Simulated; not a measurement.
Computed results, one entry a study.

### Localised basis functions on glassy 68P2O5-32BaO (mol %) (151 atoms)

The cell holds 151 atoms: 38 P, 9 Ba and 104 O. Cell: a = 12.995 Å, b = 12.995 Å, c = 12.995 Å, α = 90.0°, β = 90.0°, γ = 90.0°. 151 atoms (38 P, 9 Ba, 104 O) placed at random at 3.01 g/cm^3, melted at 4000 K for 10 ps at fixed volume with the Morse and Coulomb pair potential with partial charges (Pedone, Malavasi, Menziani, Cormack and Segre, J. Phys. Chem. B 110, 11780 (2006)). Quenched from 4000 K to 300 K at 50 K/ps and fixed volume, held 10 ps at zero pressure.

* method: Kohn-Sham DFT, PBE, PAW (set soft_2), plane waves (and 2 further levels or steps)
* program: unnamed code
* settings of one run: cutoff 420 eV, 1×1×1 k-mesh, Fermi-Dirac occupations, smearing width 0.05 eV
* cost: 5 runs, 4.2 min in all on 8 threads of Arm Neoverse V2, shared host (the runs of this entry)
* notes: One k-point samples the zone, so gaps and level spacings can miss the band edges. The highest filled and lowest empty levels differ by 1.82 eV (at Γ alone); a semilocal functional tends to put such gaps too low. In a disordered cell it changes from sample to sample, and tail or defect levels can set it. The pressure of 3.2 GPa is that of one thermal frame, in which the classical model’s bond lengths enter as well as the volume, without the kinetic term. No spin–orbit coupling is included, so levels derived from the heavy atoms are approximate.
* free energy per atom: -935.9170 eV/atom
* pressure: 3.232 GPa
* r.m.s. force component: 1.517 eV/Å
* spacing of highest filled and lowest empty level: 1.819 eV
* wall time of the 3 DFT runs: 4.1 min

Against plane waves at 420 eV, the forces differ by 1.1 meV/Å (0.071 %) with support functions medium. At 151 atoms the fastest of the runs at a preset level, support functions low, takes roughly 2.2 times the time of plane waves (whose run also made extra analyses, so the like-for-like ratio is larger), in 13 SCF cycles against 11.

[Hosts, paths, dates, database ids (printed as entryN), source tags and the programs' standing remarks are cut or masked in the printed files.]
